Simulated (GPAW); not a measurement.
Two runs for the Li K edge of atom 7 in LiMoO2 (C2/m). Run A: GPAW, LDA, excited-electron core hole (neutral cell), 32-atom cell with 6.8 Å between holes, 3×4×3 k points, dipole transitions, Gaussian full width 0.9 eV up to 4 eV, rising linearly to 3.5 eV at 25 eV. Run B differs in one choice.

Energy from the lowest empty level; intensity scaled to a mean of 1 over the first 20 eV:

```
E (eV)     A     B
  -2.0  0.00  0.00
  -1.4  0.00  0.00
  -0.8  0.00  0.00
  -0.2  0.02  0.09
   0.4  0.17  0.40
   1.0  0.57  1.08
   1.6  1.39  1.53
   2.2  1.34  0.98
   2.8  0.57  0.82
   3.4  1.13  1.64
   4.0  3.09  3.13
   4.6  3.68  3.92
   5.2  2.96  3.49
   5.8  2.47  2.38
   6.4  1.92  1.65
   7.0  1.83  1.59
   7.6  1.72  1.31
   8.2  1.47  0.94
   8.8  1.23  0.70
   9.4  0.95  0.68
  10.0  0.75  0.70
  10.6  0.63  0.60
  11.2  0.52  0.47
  11.8  0.44  0.40
  12.4  0.38  0.37
  13.0  0.32  0.34
  13.6  0.28  0.31
  14.2  0.27  0.28
  14.8  0.27  0.27
  15.4  0.27  0.29
  16.0  0.27  0.31
  16.6  0.29  0.33
  17.2  0.32  0.36
  17.8  0.36  0.39
  18.4  0.39  0.44
  19.0  0.43  0.48
  19.6  0.46  0.51
  20.2  0.49  0.53
  20.8  0.53  0.54
  21.4  0.55  0.54
  22.0  0.57  0.53
  22.6  0.56  0.51
  23.2  0.54  0.48
  23.8  0.50  0.46
  24.4  0.47  0.44
  25.0  0.44  0.42
  25.6  0.42  0.41
  26.2  0.41  0.41
  26.8  0.40  0.40
  27.4  0.39  0.39
  28.0  0.38  0.38
  28.6  0.38  0.37
  29.2  0.38  0.36
  29.8  0.37  0.35
  30.4  0.37  0.35
  31.0  0.37  0.35
  31.6  0.38  0.35
```

**Question.** What was changed?
a) the plane-wave cutoff
b) the volume of the cell
c) the broadening
d) the size of the supercell

(d): run B changes the supercell atoms from 32 to 8, and the k mesh follows the cell. Against the first run the r.m.s. difference is 18 %. The highest intensity below 16 eV goes from 4.4 eV (3.77) to 4.6 eV (3.92). Other settings could leave a like mark; this is the one that was changed.

Run times and hardware (GPAW, LDA, LiMoO2, cutoff 500 eV), all on 4 MPI ranks of Arm Neoverse N1, shared host:

| run | atoms | k-mesh | spectrum's k-mesh | empty bands | core hole | wall time |
| --- | --- | --- | --- | --- | --- | --- |
| SCF | 8 | 8×8×5 | – | – | – | 2.2 min |
| core-level spectrum | 32 | 3×3×3 | 3×4×3 | 235 | XCH | 27 min |
| core-level spectrum (altered settings) | 8 | 5×4×5 | 7×4×7 | 61 | XCH | 2.9 min |

[Banner, clock and machine lines of the logs are left out without a mark of their own.]

[Logs are printed without paths, hosts, clocks, repeated set-up lines and the standing remarks that a program may print on its own settings, such as how far it seeks lower states.]

[Hosts, paths, dates, database ids (printed as entryN), source tags and the programs' standing remarks are cut or masked in the printed files.]

[Lists of maxima count a maximum above −3 eV only where it reaches 4 % of the highest in the window and stands out from its surroundings by 2 % of it (1.5 % where it reaches 55 %); shoulders and weaker maxima are passed over, and of the rest the first, up to two pre-edge ones and the few strongest are named.]
